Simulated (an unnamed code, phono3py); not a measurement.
```
Scattering channels in Ac2O3 (P-3m1), one at a time
1.0
     4.07274    0.00000    0.00000
    -2.03637    3.52709    0.00000
     0.00000    0.00000    6.32249
Ac O
2 3
Direct
  0.33333 0.66667 0.24695
  0.66667 0.33333 0.75305
  0.00000 0.00000 0.00000
  0.33333 0.66667 0.64257
  0.66667 0.33333 0.35743
# method: DFT LDA, scalar-relativistic, plane waves, PAW; phono3py on the unnamed code's force constants (and 1 further level or step)
# program: the unnamed code and phono3py 4.10.0
# settings of one run: third order supercell 3×3×2, 3×3×2 supercell, pair cutoff 4.022 Å, dipole term on, q-mesh of the transport sums 15×15×9, isotopes natural, solver RTA, delta function tetrahedron
# notes: The database entry behind the starting cell is an old determination (1949). The last step of the mesh series (17x17x9 to 21x21x11) moves κ at 300 K by +2.2 %, while the coarsest mesh gives 70 % of the densest value.
# κ at 300 K, RTA, natural isotopes, mesh 15×15×9: 2.01 W/m/K
# κ at 300 K, RTA, pure, mesh 15×15×9: 2.01 W/m/K
# κ at 300 K, with coherences, mesh 15×15×9: 2.21 W/m/K
# κ at 300 K, no dipole term, mesh 15×15×9: 1.97 W/m/K
```

Wall times in the study that this comes from, which may hold more runs than are used here (LDA, Ac2O3, 5 atoms in the unit cell, supercell 3×3×2, third-order supercell 3×3×2), on shared hosts:

| program | run | k-mesh | cutoff | dense mesh | hardware | runs | wall time |
| --- | --- | --- | --- | --- | --- | --- | --- |
| phono3py | three-phonon scattering from given force constants | – | – | 15×15×9 | 8 threads of Arm Neoverse V2 | 8 | 55 to 61 s each |
| phono3py | three-phonon scattering from given force constants (altered settings) | – | – | 3×3×3 | 8 threads of Arm Neoverse V2 | 1 | 0.6 s |
| phono3py | three-phonon scattering from given force constants (altered settings) | – | – | 7×7×3 | 8 threads of Arm Neoverse V2 | 1 | 1 s |
| phono3py | three-phonon scattering from given force constants (altered settings) | – | – | 9×9×5 | 8 threads of Arm Neoverse V2 | 1 | 3.4 s |
| phono3py | three-phonon scattering from given force constants | – | – | 13×13×7 | 8 threads of Arm Neoverse V2 | 1 | 21 s |
| phono3py | three-phonon scattering from given force constants | – | – | 17×17×9 | 8 threads of Arm Neoverse V2 | 1 | 97 s |
| phono3py | three-phonon scattering from given force constants | – | – | 21×21×11 | 8 threads of Arm Neoverse V2 | 2 | 0.77 s to 5.4 min each |
| phono3py | three-phonon scattering from given force constants (altered settings) | – | – | 15×15×9 | 8 threads of Arm Neoverse V2 | 2 | 55 to 57 s each |
| phono3py | three-phonon scattering from given force constants (altered settings) | – | – | – | 8 threads of Arm Neoverse V2 | 1 | 1.5 s |
| unnamed code | finite-displacement phonons and thermal conductivity | 6×6×4 | 590 eV | 15×15×9 | 1 × NVIDIA GB200 with 18 threads of Arm Neoverse V2 | 1 | 9.8 min |

Each time is that of one step. Some steps read the files of earlier runs, which need not all be listed here.

[Logs are printed without paths, hosts, clocks, repeated set-up lines and the standing remarks that a program may print on its own settings, such as how far it seeks lower states.]

[Hosts, paths, dates, database ids (printed as entryN), source tags and the programs' standing remarks are cut or masked in the printed files.]

[A step with changed settings may run another functional than the one named; its input shows which.]
